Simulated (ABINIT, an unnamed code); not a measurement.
## SnS2 (P-3m1): G0W0 on several meshes in ABINIT

How does the mesh move the gap of SnS2 (P-3m1)?

Main program and level: ABINIT 10.8.3; PBE and many-body steps on it, plane waves.

**1. Set-up**

The structure is trigonal, space group P-3m1 (No. 164). The conventional cell has a = 3.646 Å, b = 3.646 Å, c = 5.893 Å, α = 90.00°, β = 90.00°, γ = 120.00°. Nearest to Sn lie 6 S at 2.58 Å. Nearest to S lie 3 Sn at 2.58 Å. Farther neighbours and most contacts between anions are not listed.

 The runs that relaxed it are not among those shown.

**2. Empty states on the mesh, 3×3×2 mesh, 460 bands**

This step: ABINIT 10.8.3; DFT, PBE, plane waves, norm-conserving pseudopotentials.

The sums over transitions need many empty states on a uniform mesh; this step solves for them.

Contents of run.abi:

```
acell 3*1.0 Angstrom
rprim 
  3.645599877581 0.000000028408 0.000000000000
  -1.822799963392 3.157182091815 0.000000000000
  0.000000000000 0.000000000000 5.893400000000
ntypat 2
znucl 50 16
natom 3
typat 1 2 2
xred 
  -0.000000000000 0.000000000000 0.000000000000
  0.333333333333 0.666666666667 0.252241545298
  0.666666666667 0.333333333333 0.747758454702
pp_dirpath "pseudos"
pseudos "Sn.upf, S.upf"
ecut 38
ngkpt 3 3 2
nshiftk 1
shiftk 0 0 0
kptopt 1
chksymbreak 0
irdden 1
istwfk *1
nband 460
prtvol 0
optdriver 6
gwr_task "HDIAGO"
paral_kgb 0
occopt 1
indata_prefix "in"
outdata_prefix "out"
tmpdata_prefix "tmp"
```

On the command line:

```console
$ OMP_NUM_THREADS=1 mpirun -n 8 abinit run.abi > log
```

The log of the run:

```text
.Version 10.8.3 of ABINIT. v10.8.2 released Aug 2026.

 Symmetries : space group P-3 m 1 (#164); Bravais hP (primitive hexag.)
[... echo of the input left out ...]
== DATASET  1 ==================================================================
-   mpi_nproc: 8, omp_nthreads: 1 (-1 if OMP is not activated)

--- !DatasetInfo
iteration_state: {dtset: 1, }
dimensions: {natom: 3, nkpt: 6, mband: 460, nsppol: 1, nspinor: 1, nspden: 1, mpw: 5179, }
cutoff_energies: {ecut:  38.0, pawecutdg:  -1.0, }
[...]
Indirect band gap semiconductor
 Fundamental gap:     1.876 (eV)
   VBM:     4.746 (eV) at k: [ 0.0000E+00,  0.0000E+00,  0.0000E+00]
   CBM:     6.622 (eV) at k: [ 3.3333E-01,  0.0000E+00,  5.0000E-01]
 Direct gap:         1.925 (eV) at k: [ 0.0000E+00,  0.0000E+00,  0.0000E+00]

== END DATASET(S) ==============================================================
================================================================================

 -outvars: echo values of variables after computation  --------
           etotal      0.0000000000E+00
            nband         460
             nkpt           6
          spgroup         164
 [... the other variables as echoed above ...]

 Calculation completed.
```

Run time: 94 s. Hardware: 8 MPI ranks of Intel Xeon 6975P-C (Granite Rapids), shared host; peak memory 11 GiB; 12 min of CPU time.

Numbers from this step:

- gap: 1.876 eV
- k of the valence top: 0, 0, 0
- k of the conduction bottom: 0.3333, 0, 0.5
- least direct gap: 1.925 eV
- k points computed: 6
- lowest point of the top converged band, above the valence top: 187.8939 eV

On this mesh the gap is 1.876 eV.

The density comes from a self-consistent run that is not shown.

**3. Screening, 3×3×2 mesh, 194 bands, screening to 176.9 eV**

The RPA dielectric matrix is built and inverted for each q.

This step: RPA screening on PBE, plane waves, norm-conserving pseudopotentials.

run.abi, as its differences from that of step 2:

```diff
@@ -21,10 +21,11 @@
 chksymbreak 0
-irdden 1
 istwfk *1
-nband 460
-prtvol 0
-optdriver 6
-gwr_task "HDIAGO"
-paral_kgb 0
 occopt 1
+irdwfk 1
+optdriver 3
+nband 194
+ecuteps 6.5
+inclvkb 2
+awtr 1
+symchi 1
 indata_prefix "in"
```

The log of the run:

```text
.Version 10.8.3 of ABINIT. v10.8.2 released Aug 2026.

 Symmetries : space group P-3 m 1 (#164); Bravais hP (primitive hexag.)
[... echo of the input left out ...]
== DATASET  1 ==================================================================
-   mpi_nproc: 8, omp_nthreads: 1 (-1 if OMP is not activated)

--- !DatasetInfo
iteration_state: {dtset: 1, }
dimensions: {natom: 3, nkpt: 6, mband: 194, nsppol: 1, nspinor: 1, nspden: 1, mpw: 5179, }
cutoff_energies: {ecut:  38.0, pawecutdg:  -1.0, }
electrons: {nelect:   3.40000000E+01, charge:   0.00000000E+00, occopt:   1.00000000E+00, tsmear:   1.00000000E-02, }

 SCREENING: Calculation of the susceptibility and dielectric matrices

 Based on a program developped by R.W. Godby, V. Olevano, G. Onida, and L. Reining.
 Incorporated in ABINIT by V. Olevano, G.-M. Rignanese, and M. Torrent.
.Using double precision arithmetic ; gwpc =  8

[... cell and pseudopotentials left out ...]
--------------------------------------------------------------------------------

 ==== K-mesh for the wavefunctions ====
 Number of points in the irreducible wedge :     6
[... list of points left out ...]
 Together with 12 symmetry operations and time-reversal symmetry
 yields    18 points in the full Brillouin Zone.

 ==== Q-mesh for the screening function ====
 Number of points in the irreducible wedge :     6
[... list of points left out ...]
 Together with 12 symmetry operations and time-reversal symmetry
 yields    18 points in the full Brillouin Zone.

 setmesh: FFT mesh size selected  =    24x   24x   45
          total number of points  =        25920

 vcoul_init : cutoff-mode = AUXILIARY_FUNCTION
 q-points for optical limit:   1
     1)      0.000010    0.000020    0.000030

- screening: taking advantage of time-reversal symmetry
- Maximum band index for partially occupied states nbvw = 17
- Remaining bands to be divided among processors   nbcw = 177
- Number of bands treated by each node ~22

 Number of electrons calculated from density =   34.0000; Expected =   34.0000
 average of density, n =  0.074276
 r_s =    1.4758
 omega_plasma =   26.2893 [eV]

 calculating chi0 at frequencies [eV] :
  1    0.000000E+00    0.000000E+00
  2    0.000000E+00    2.628933E+01

--------------------------------------------------------------------------------
  q-point number  1        q = ( 0.000000, 0.000000, 0.000000) [r.l.u.]
--------------------------------------------------------------------------------
[... chi0 elements left out ...]
 For q-point:  0.000010 0.000020 0.000030
  dielectric constant =  11.3893
  dielectric constant without local fields =  13.2616

  Average fulfillment of the sum rule on Im[epsilon] for q-point    1 :     75.04  [%]
[... wings left out ...]
  q-point number  2        q = ( 0.333333, 0.000000, 0.000000) [r.l.u.]
--------------------------------------------------------------------------------
[... chi0 elements left out ...]
  Average fulfillment of the sum rule on Im[epsilon] for q-point    2 :     78.69  [%]

 [... 4 further q-points ...]
```

The job ended after 29 s (8 MPI ranks; peak memory 1.6 GiB).

This step gave:

* ε∞ with local fields, on this mesh, along the program's q direction: 11.39
* the same without local fields: 13.26
* plasma frequency: 26.29 eV
* plane waves in the screening matrix: 373

Local fields lower ε∞ by 14 %. On a Γ-centred mesh this coarse the value itself is usually too large, while a short band sum pulls it down.

**4. 3×3×2**

The self-energy is evaluated for the states that the input lists, and the levels follow from it, in one-shot runs by the linearised quasiparticle equation.

This step: G0W0 on PBE, plane waves, norm-conserving pseudopotentials.

run.abi, as its differences from that of step 3:

```diff
@@ -24,8 +24,17 @@
 irdwfk 1
-optdriver 3
+optdriver 4
 nband 194
+gwcalctyp 0
+ecutsigx 38
+symsigma 1
+nkptgw 2
+kptgw 
+  0.0000000000 0.0000000000 0.0000000000
+  0.3333333333 0.0000000000 0.5000000000
+bdgw 
+  15 19
+  16 19
 ecuteps 6.5
-inclvkb 2
-awtr 1
-symchi 1
+irdscr 1
+ppmodel 1
 indata_prefix "in"
```

The log of the run:

```text
.Version 10.8.3 of ABINIT. v10.8.2 released Aug 2026.

 Symmetries : space group P-3 m 1 (#164); Bravais hP (primitive hexag.)
[... echo of the input left out ...]
== DATASET  1 ==================================================================
-   mpi_nproc: 8, omp_nthreads: 1 (-1 if OMP is not activated)

--- !DatasetInfo
iteration_state: {dtset: 1, }
dimensions: {natom: 3, nkpt: 6, mband: 194, nsppol: 1, nspinor: 1, nspden: 1, mpw: 5179, }
cutoff_energies: {ecut:  38.0, pawecutdg:  -1.0, }
electrons: {nelect:   3.40000000E+01, charge:   0.00000000E+00, occopt:   1.00000000E+00, tsmear:   1.00000000E-02, }

 SIGMA: Calculation of the GW corrections

 Based on a program developped by R.W. Godby, V. Olevano, G. Onida, and L. Reining.
 Incorporated in ABINIT by V. Olevano, G.-M. Rignanese, and M. Torrent.
.Using double precision arithmetic ; gwpc =  8

[... cell and pseudopotentials left out ...]
--------------------------------------------------------------------------------

 ==== K-mesh for the wavefunctions ====
 Number of points in the irreducible wedge :     6
[... list of points left out ...]
 Together with 12 symmetry operations and time-reversal symmetry
 yields    18 points in the full Brillouin Zone.

 ==== Q-mesh for screening function ====
 Number of points in the irreducible wedge :     6
[... list of points left out ...]
 Together with 12 symmetry operations and time-reversal symmetry
 yields    18 points in the full Brillouin Zone.

 vcoul_init : cutoff-mode = AUXILIARY_FUNCTION
 q-points for optical limit:   1
     1)      0.000010    0.000020    0.000030
 setmesh: FFT mesh size selected  =    36x   36x   64
          total number of points  =        82944

 Number of electrons calculated from density =   34.0000; Expected =   34.0000
 average of density, n =  0.074276
 r_s =    1.4758
 omega_plasma =   26.2893 [eV]

 === KS Band Gaps ===
  >>>> For spin  1
   Minimum direct gap =   1.9251 [eV], located at k-point      :   0.0000  0.0000  0.0000
   Fundamental gap    =   1.8758 [eV], Top of valence bands at :   0.0000  0.0000  0.0000
                                       Bottom of conduction at :   0.3333  0.0000  0.5000
 SIGMA fundamental parameters:
 PLASMON POLE MODEL  1
 number of plane-waves for SigmaX                 5179
 number of plane-waves for SigmaC and W            373
 number of plane-waves for wavefunctions          5179
 number of bands                                   194
 number of independent spin polarizations            1
 number of spinorial components                      1
 number of k-points in IBZ                           6
 number of q-points in IBZ                           6
 number of symmetry operations                      12
 number of k-points in BZ                           18
 number of q-points in BZ                           18
 number of frequencies for dSigma/dE                 9
 frequency step for dSigma/dE [eV]                0.25
 number of omega for Sigma on real axis              0
 max omega for Sigma on real axis  [eV]           0.00
 zcut for avoiding poles [eV]                     0.10

 EPSILON^-1 parameters (SCR file):
 dimension of the eps^-1 matrix on file            373
 dimension of the eps^-1 matrix used               373
 number of plane-waves for wavefunctions          5179
 number of bands                                   194
 number of q-points in IBZ                           6
 number of frequencies                               2
 number of real frequencies                          1
 number of imag frequencies                          1

 matrix elements of self-energy operator (all in [eV])

 Perturbative Calculation

--- !SelfEnergy_ee
iteration_state: {dtset: 1, }
kpoint     : [   0.000,    0.000,    0.000, ]
spin       : 1
KS_gap     :    1.925
QP_gap     :    2.834
Delta_QP_KS:    0.909
data: !SigmaeeData |
     Band     E0 <VxcDFT>   SigX SigC(E0)      Z dSigC/dE  Sig(E)    E-E0       E
       15   4.422 -13.639 -16.287   1.964   0.768  -0.302 -14.164  -0.525   3.897
       16   4.422 -13.639 -16.287   1.964   0.768  -0.302 -14.164  -0.525   3.897
       17   4.746 -13.501 -16.067   1.847   0.771  -0.298 -14.056  -0.555   4.192
       18   6.671 -13.073  -8.875  -3.752   0.795  -0.257 -12.718   0.355   7.026
       19   8.465 -10.906  -6.206  -4.339   0.807  -0.240 -10.614   0.291   8.756

--- !SelfEnergy_ee
iteration_state: {dtset: 1, }
kpoint     : [   0.333,    0.000,    0.500, ]
spin       : 1
KS_gap     :    2.378
QP_gap     :    3.262
Delta_QP_KS:    0.884
data: !SigmaeeData |
     Band     E0 <VxcDFT>   SigX SigC(E0)      Z dSigC/dE  Sig(E)    E-E0       E
       16   3.697 -12.715 -15.587   2.083   0.772  -0.296 -13.323  -0.608   3.089
       17   4.244 -13.340 -16.039   1.982   0.768  -0.303 -13.890  -0.550   3.694
       18   6.622 -12.867  -8.977  -3.470   0.793  -0.260 -12.533   0.334   6.956
       19   9.731 -11.008  -6.283  -4.390   0.801  -0.248 -10.740   0.269  10.000

== END DATASET(S) ==============================================================
================================================================================

 -outvars: echo values of variables after computation  --------
           etotal      0.0000000000E+00
            nband         194
             nkpt           6
          spgroup         164
 [... the other variables as echoed above ...]

 Calculation completed.
```

Elapsed: 13 s, on 8 MPI ranks; peak memory 1.6 GiB; 1.7 min of CPU time.

This step gave:

| Item | Value |
| --- | --- |
| G0W0 gap on the points computed | 2.764 eV |
| starting gap on the mesh | 1.876 eV |
| k of the valence top | 0, 0, 0 |
| k of the conduction bottom | 0.3333, 0, 0.5 |
| Z at the valence top | 0.771 |
| Z at the conduction bottom | 0.793 |
| least direct G0W0 gap on the computed points | 2.834 eV |

The gap on the mesh goes from 1.88 eV to 2.76 eV, a correction of +0.89 eV.

**5. Empty states on the mesh, 6×6×4 mesh, 202 bands**

This step: DFT, PBE, plane waves, norm-conserving pseudopotentials.

run.abi, as its differences from that of step 4:

```diff
@@ -16,3 +16,3 @@
 ecut 38
-ngkpt 3 3 2
+ngkpt 6 6 4
 nshiftk 1
@@ -21,20 +21,10 @@
 chksymbreak 0
+irdden 1
 istwfk *1
+nband 202
+prtvol 0
+optdriver 6
+gwr_task "HDIAGO"
+paral_kgb 0
 occopt 1
-irdwfk 1
-optdriver 4
-nband 194
-gwcalctyp 0
-ecutsigx 38
-symsigma 1
-nkptgw 2
-kptgw 
-  0.0000000000 0.0000000000 0.0000000000
-  0.3333333333 0.0000000000 0.5000000000
-bdgw 
-  15 19
-  16 19
-ecuteps 6.5
-irdscr 1
-ppmodel 1
 indata_prefix "in"
```

The log of the run:

```text
[banner, memory and clock lines left out]
.Version 10.8.3 of ABINIT. v10.8.2 released Aug 2026.

 Symmetries : space group P-3 m 1 (#164); Bravais hP (primitive hexag.)
[... echo of the input left out ...]
== DATASET  1 ==================================================================
-   mpi_nproc: 8, omp_nthreads: 1 (-1 if OMP is not activated)

--- !DatasetInfo
iteration_state: {dtset: 1, }
dimensions: {natom: 3, nkpt: 24, mband: 202, nsppol: 1, nspinor: 1, nspden: 1, mpw: 5179, }
cutoff_energies: {ecut:  38.0, pawecutdg:  -1.0, }
[...]
Integrated=    3.4000E+01

 === KS gaps after direct diagonalization ===
 Indirect band gap semiconductor
 Fundamental gap:     1.448 (eV)
   VBM:     4.746 (eV) at k: [ 0.0000E+00,  0.0000E+00,  0.0000E+00]
   CBM:     6.194 (eV) at k: [ 5.0000E-01,  0.0000E+00,  2.5000E-01]
 Direct gap:         1.892 (eV) at k: [ 5.0000E-01,  0.0000E+00,  2.5000E-01]

== END DATASET(S) ==============================================================

 -outvars: echo values of variables after computation  --------
           etotal      0.0000000000E+00
            nband         202
             nkpt          24
          spgroup         164
 [... the other variables as echoed above ...]

 Calculation completed.
```

The job ended after 4.3 min (8 MPI ranks; peak memory 12 GiB; 34 min of CPU time).

This step gave:

- gap: 1.448 eV
- k of the valence top: 0, 0, 0
- k of the conduction bottom: 0.5, 0, 0.25
- least direct gap: 1.892 eV
- k points computed: 24
- lowest point of the top converged band, above the valence top: 99.8907 eV

On this mesh the gap is 1.448 eV.

(Part 1 of 2 ends here.)

[Paths, hosts, dates, memory and timing lines, banners, echoed tables and standing remarks are left out of the program output.]

[Logs are printed without paths, hosts, clocks, repeated set-up lines and the standing remarks that a program may print on its own settings, such as how far it seeks lower states.]

[Runs of the session that timed out or met a known fault of the program may be left out.]

[Hosts, paths, dates, database ids (printed as entryN), source tags and the programs' standing remarks are cut or masked in the printed files.]

[G0W0 gaps are taken among the corrected bands and points alone; a level outside them can change the order at an edge.]

[Where the unnamed code stands beside ABINIT at settings called matched, ABINIT's density can come from a denser mesh and the files from another edition; pairs whose starting gaps differed by over 0.03 eV were left out, so agreement reads better than it is.]
